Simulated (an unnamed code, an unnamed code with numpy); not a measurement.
# Band extrema and thermoelectric coefficients of ZnO (2H polytype, cell built by hand), part 2 of 2

Aim: where do the bands of ZnO (2H polytype, cell built by hand) have their extrema, how heavy are electrons and holes, and what Seebeck coefficient follows?

unnamed code; DFT r2SCAN, scalar-relativistic, plane waves, PAW; PAW set soft_1.

So far, gap on the ground-state mesh (eV): step 2 (a first look on a coarse mesh) 1.18; step 3 (relaxing the structure) 1.23; step 4 (tight relaxation) 1.23; step 6 (curvature at the band edges) 1.23.

## (7) Transport from the interpolated bands

The bands are interpolated by star functions and summed on a fine mesh. With rigid bands and one relaxation time τ, the Seebeck coefficient is free of τ and the conductivities scale with it.

This step: DFT r2SCAN, scalar-relativistic, plane waves, PAW; PAW set soft_1 (unnamed code with numpy post-processing).

Numbers from this step:

```
hole density-of-states mass at 300 K     : 2.96 m_e, all valleys
electron density-of-states mass at 300 K : 0.197 m_e, all valleys; rough where light
gap used                                 : 1.235 eV
```

Rigid bands, constant relaxation time; rows that the mesh does not resolve are left out; y agrees with x. Transport, by row, the first 40 of 44 rows:

```tsv
T (K)	doping (cm^-3, + holes)	mu - E_VBM (eV)	S x (uV/K)	S z (uV/K)	sigma/tau x (1/(Ω m s))	sigma/tau z (1/(Ω m s))	kappa_e/tau x (W/(m K s))	kappa_e/tau z (W/(m K s))	S² sigma/tau x (W/(m K² s))	S² sigma/tau z (W/(m K² s))	R_H, B along z (cm³/C)	Lorenz number (1e-8 V²/K²)	conductivity mass (m_e)	minority/majority carriers	mean S with tau ~ 1/DOS (uV/K)
300	-1.00e21	2.361	-12	-9.4	6.11e19	6.38e19	4.53e14	4.65e14	8.80e9	5.60e9	-0.00627	2.46	0.455	2.80e-41	-1.8
300	-3.00e20	1.846	-16.9	-18.5	2.45e19	2.72e19	1.80e14	1.92e14	7.01e9	9.29e9	-0.0209	2.42	0.333	4.10e-32	-7
300	-1.00e20	1.566	-31.6	-32.8	1.01e19	1.05e19	7.19e13	7.60e13	1.01e10	1.13e10	-0.0623	2.39	0.275	6.30e-27	-13.6
300	-3.00e18	1.254	-198.7	-201.1	4.05e17	3.88e17	2.34e12	2.27e12	1.60e10	1.57e10	-2.08	1.93	0.211	3.60e-20	-137
300	-1.00e18	1.218	-286	-289	1.37e17	1.31e17	7.66e11	7.39e11	1.12e10	1.09e10	-6.25	1.87	0.209	4.40e-19	-218.1
300	-1.00e17	1.155	-481	-484	1.38e16	1.31e16	7.59e10	7.31e10	3.19e9	3.07e9	-62.5	1.84	0.208	5.00e-17	-411.3
300	1.00e17	0.1849	829.5	841.7	1.65e15	1.02e15	9.06e9	6.38e9	1.13e9	7.26e8	109	1.89	1.96	5.10e-17	779.1
300	1.00e18	0.1253	631.1	643.3	1.65e16	1.02e16	9.07e10	6.38e10	6.56e9	4.24e9	10.9	1.89	1.96	5.10e-19	580.8
300	3.00e18	0.0968	536.6	548.8	4.94e16	3.08e16	2.72e11	1.92e11	1.42e10	9.27e9	3.64	1.89	1.96	5.60e-20	486.3
300	1.00e19	0.0652	433.2	445.6	1.65e17	1.03e17	9.09e11	6.40e11	3.09e10	2.04e10	1.09	1.9	1.96	5.00e-21	383.2
300	3.00e19	0.0354	339.7	352.3	4.93e17	3.08e17	2.75e12	1.94e12	5.69e10	3.82e10	0.358	1.91	1.96	5.20e-22	290.2
300	1.00e20	-5.00e-4	240.2	253.3	1.63e18	1.03e18	9.34e12	6.62e12	9.40e10	6.62e10	0.103	1.96	1.97	3.90e-23	192.1
300	3.00e20	-0.0417	157.5	171.6	4.75e18	3.12e18	2.92e13	2.10e13	1.18e11	9.18e10	0.0311	2.1	2.01	2.70e-24	111.6
300	1.00e21	-0.11	91.9	106.4	1.44e19	1.05e19	9.99e13	7.66e13	1.22e11	1.19e11	0.00786	2.34	2.15	5.70e-26	51.2
600	-3.00e20	1.841	-35.1	-36.1	2.44e19	2.67e19	3.50e14	3.79e14	3.01e10	3.48e10	-0.0209	2.38	0.336	4.50e-16	-13.4
600	-1.00e20	1.558	-63.4	-66.6	9.91e18	1.04e19	1.35e14	1.42e14	3.99e10	4.61e10	-0.0627	2.28	0.28	3.30e-13	-30
600	-3.00e19	1.379	-119.2	-123.1	3.41e18	3.43e18	4.26e13	4.36e13	4.85e10	5.19e10	-0.21	2.1	0.248	3.50e-11	-73.9
600	-1.00e19	1.279	-192.1	-196	1.21e18	1.20e18	1.41e13	1.43e13	4.47e10	4.59e10	-0.63	1.96	0.234	7.10e-10	-137.7
600	-3.00e18	1.2	-286.7	-290.6	3.74e17	3.66e17	4.19e12	4.22e12	3.07e10	3.09e10	-2.1	1.88	0.228	1.10e-8	-225.5
600	-1.00e18	1.139	-378.5	-382.5	1.26e17	1.23e17	1.39e12	1.40e12	1.80e10	1.80e10	-6.3	1.86	0.226	1.10e-7	-314.8
600	-1.00e17	1.017	-575.6	-579.6	1.26e16	1.23e16	1.39e11	1.39e11	4.18e9	4.13e9	-63	1.85	0.225	1.10e-5	-510.8
600	1.00e17	0.4283	931.6	953.6	1.50e15	1.07e15	1.82e10	1.48e10	1.30e9	9.76e8	91.4	2.1	2.08	1.10e-5	856.4
600	1.00e18	0.3092	733.5	755.5	1.50e16	1.07e16	1.77e11	1.43e11	8.05e9	6.12e9	9.14	2.04	2.08	1.10e-7	674.3
600	3.00e18	0.2523	638.9	660.9	4.49e16	3.22e16	5.31e11	4.28e11	1.83e10	1.41e10	3.05	2.04	2.08	1.30e-8	579.9
600	1.00e19	0.1898	535.3	557.3	1.50e17	1.07e17	1.77e12	1.43e12	4.28e10	3.33e10	0.913	2.04	2.08	1.10e-9	476.4
600	3.00e19	0.1321	441.3	463.3	4.48e17	3.22e17	5.32e12	4.28e12	8.72e10	6.91e10	0.303	2.04	2.08	1.20e-10	382.5
600	1.00e20	0.067	339.6	361.5	1.48e18	1.08e18	1.78e13	1.43e13	1.71e11	1.41e11	0.0897	2.05	2.09	1.00e-11	281.4
600	3.00e20	0.0022	250.6	272.2	4.38e18	3.25e18	5.35e13	4.34e13	2.75e11	2.41e11	0.029	2.09	2.11	9.90e-13	194.2
600	1.00e21	-0.0857	164.5	184	1.40e19	1.11e19	1.78e14	1.47e14	3.79e11	3.76e11	0.00822	2.14	2.16	5.50e-14	115.2
900	-3.00e20	1.832	-52.6	-53.5	2.41e19	2.63e19	5.06e14	5.43e14	6.69e10	7.53e10	-0.021	2.32	0.34	1.50e-10	-19.5
900	-1.00e20	1.543	-92.8	-96.6	9.67e18	1.02e19	1.89e14	1.99e14	8.32e10	9.49e10	-0.0631	2.17	0.286	1.80e-8	-48.2
900	-3.00e19	1.351	-162.7	-167.5	3.26e18	3.32e18	5.82e13	6.05e13	8.63e10	9.30e10	-0.211	2	0.258	7.20e-7	-109
900	-1.00e19	1.232	-244	-248.9	1.14e18	1.14e18	1.94e13	2.00e13	6.78e10	7.08e10	-0.634	1.91	0.247	1.00e-5	-184.5
900	-3.00e18	1.126	-342.4	-347.4	3.48e17	3.48e17	5.82e12	5.99e12	4.09e10	4.20e10	-2.11	1.88	0.243	1.30e-4	-279.8
900	-1.00e18	1.037	-435.2	-440.2	1.17e17	1.16e17	1.99e12	2.03e12	2.22e10	2.26e10	-6.33	1.9	0.241	0.0012	-371.7
900	-1.00e17	0.8648	-602.1	-611.2	1.32e16	1.31e16	6.81e11	6.03e11	4.79e9	4.90e9	-55.5	5.53	-	0.1	-559.5
900	1.00e17	0.6875	157.5	63.1	2.90e15	2.57e15	2.16e12	1.98e12	72000000	10200000	-94.7	83.8	-	0.1	-729.2
900	1.00e18	0.5172	777.6	792.7	1.43e16	1.14e16	6.81e11	6.43e11	8.63e9	7.14e9	7.92	5.58	2.12	0.0013	29.7
900	3.00e18	0.432	699.7	719.2	4.24e16	3.37e16	8.93e11	7.53e11	2.07e10	1.74e10	2.85	2.38	2.14	1.40e-4	518
900	1.00e19	0.3384	598	618	1.41e17	1.12e17	2.53e12	2.06e12	5.04e10	4.28e10	0.863	2.01	2.15	1.30e-5	526.2
```

Mean of the diagonal. The Seebeck coefficient by p-type doping:

```tsv
p-type doping (cm^-3)	300 K (μV/K)	600 K (μV/K)	900 K (μV/K)
1.0e17	834	939	126
1.0e18	635	741	783
3.0e18	541	646	706
1.0e19	437	543	605
3.0e19	344	449	510
1.0e20	245	347	408
3.0e20	162	258	316
1.0e21	96.7	171	220
```

Table of density of states by energy, zero at the valence-band maximum; read off at these points:

energy (eV), density of states (states/eV/cell) and a bar:
```
    -1.40       4.32 ###################
    -1.30       6.69 ##############################
    -1.20       5.26 ########################
    -1.00       4.57 ####################
    -0.80       3.59 ################
    -0.60       2.32 ##########
    -0.40       1.71 ########
    -0.20       1.08 #####
     0.00       0.05 
     0.20       0.00 
     0.40       0.00 
     0.60       0.00 
     0.80       0.00 
     1.00       0.00 
     1.20       0.00 
     1.40       0.01 
     1.60       0.02 
     1.80       0.05 
     2.00       0.08 
     2.20       0.06 
     2.40       0.09 
     2.60       0.11
```

The hot, lightly doped rows show conduction by both carriers. Its onset is set by the gap, which a semilocal level does not get right.

Settings: bands on 18×18×8 points, 1206 star functions (5 a point), sums on 99×99×55; no shift of the gap.

The thermal density-of-states mass of electrons, 0.20 mₑ, agrees with 0.19 mₑ from the curvature and the valley count.

## (8) Outcome

```
gap                                                      : 1.235 eV, direct
valence-band maximum                                     : Γ
conduction-band minimum                                  : Γ
electron masses (mₑ)                                     : 0.188, 0.188, 0.189
hole masses along [100], from the top branch down (mₑ)   : 2.6, 0.225, 2.71
hole masses along [001], from the top branch down (mₑ)   : 2.84, 2.84, 0.213
Seebeck coefficient at 300 K, p-type 1e19 cm⁻³ (x, y, z) : 433, 433, 446 µV/K
```

ZnO (2H polytype, cell built by hand) has a direct gap of 1.23 eV at this level, from Γ to Γ, with conductivity masses of 0.19 mₑ (from the curvature) for electrons and 2.0 mₑ (thermal average) for holes. The conduction valley is nearly isotropic. The valence top is 2-fold degenerate, so holes have several branches whose masses depend on direction. At 1e20 cm⁻³ and 300 K the power factor over τ is larger for holes, by a factor of 8.1; equal relaxation times are assumed, which favours heavy bands. In a two-band k·p picture mₑ/m* = 1 + E_P/E_g, which gives a Kane energy of 5 eV: the mass scales with the gap, so a level that opens the gap makes the electrons heavier. Between 1e17 and 1e18 cm⁻³ the Seebeck coefficient of holes falls by 198 µV/K, the (k/e) ln 10 = 198 µV/K a decade of a non-degenerate gas. The Lorenz number goes from 1.89 there (1.86 for one parabolic band at constant τ) to 2.34 at 1e21 cm⁻³, near the degenerate limit of 2.44, in 1e-8 V²/K². Semilocal functionals usually give gaps that are too small, and light masses that are too light along with them. The PAW files were made for PBE, whichever functional acts on the valence electrons. The cell was built by hand with ideal stacking and relaxed free-standing, without a substrate.

Comparison with the measured values:

| quantity | measured | r2SCAN |
| --- | --- | --- |
| lattice constant a (Å) | 3.24945 | 3.235 (-0.4 %) |
| lattice constant c (Å) | 5.20574 | 5.211 (+0.1 %) |
| band gap (least gap) (eV) | 3.37 | 1.23 (-2.14 eV) |

Measured values from arxiv:0808.0492 (2008) and arxiv:0908.1581 (2009).

**Verdict.** The lattice constant a is off by -0.4 %: good agreement. The lattice constant c is off by +0.1 %: good agreement. The band gap is off by -2.14 eV: a clear miss. Local and semilocal functionals usually give gaps below the measured ones. Zero-point and thermal motion shift the measured gap. The grades are ours: good and fair within 0.7 and 1.5 % for the lattice constant a and 0.8 and 2 % for the lattice constant c. Zero-point motion and thermal expansion (measured at up to 298 K) are not in the computed lattice constants.

Measured cost of this study's runs, whether or not they are used above (unnamed code, r2SCAN, ZnO, 4 atoms, cutoff 600 eV), all on 4 threads of Intel Xeon at 2.50GHz (Skylake/Cascade Lake), shared host:

| run | k-mesh | dense mesh | runs | wall time |
| --- | --- | --- | --- | --- |
| SCF | 6×6×4 | – | 1 | 5.3 s |
| cell relaxation | 9×9×4 | – | 2 | 21 to 39 s each |
| SCF, dense-mesh levels and bands, from a saved state | 9×9×4 | 18×18×8 | 1 | 23 s |
| SCF and states at listed k-points, from a saved state | 9×9×4 | – | 1 | 14 s |

Each time is that of one step. Some steps read the files of earlier runs, which need not all be listed here.

[Launcher and loader lines and one remark on files are left out of these logs.]

[Logs are printed without paths, hosts, clocks, repeated set-up lines and the standing remarks that a program may print on its own settings, such as how far it seeks lower states.]

[Hosts, paths, dates, database ids (printed as entryN), source tags and the programs' standing remarks are cut or masked in the printed files.]
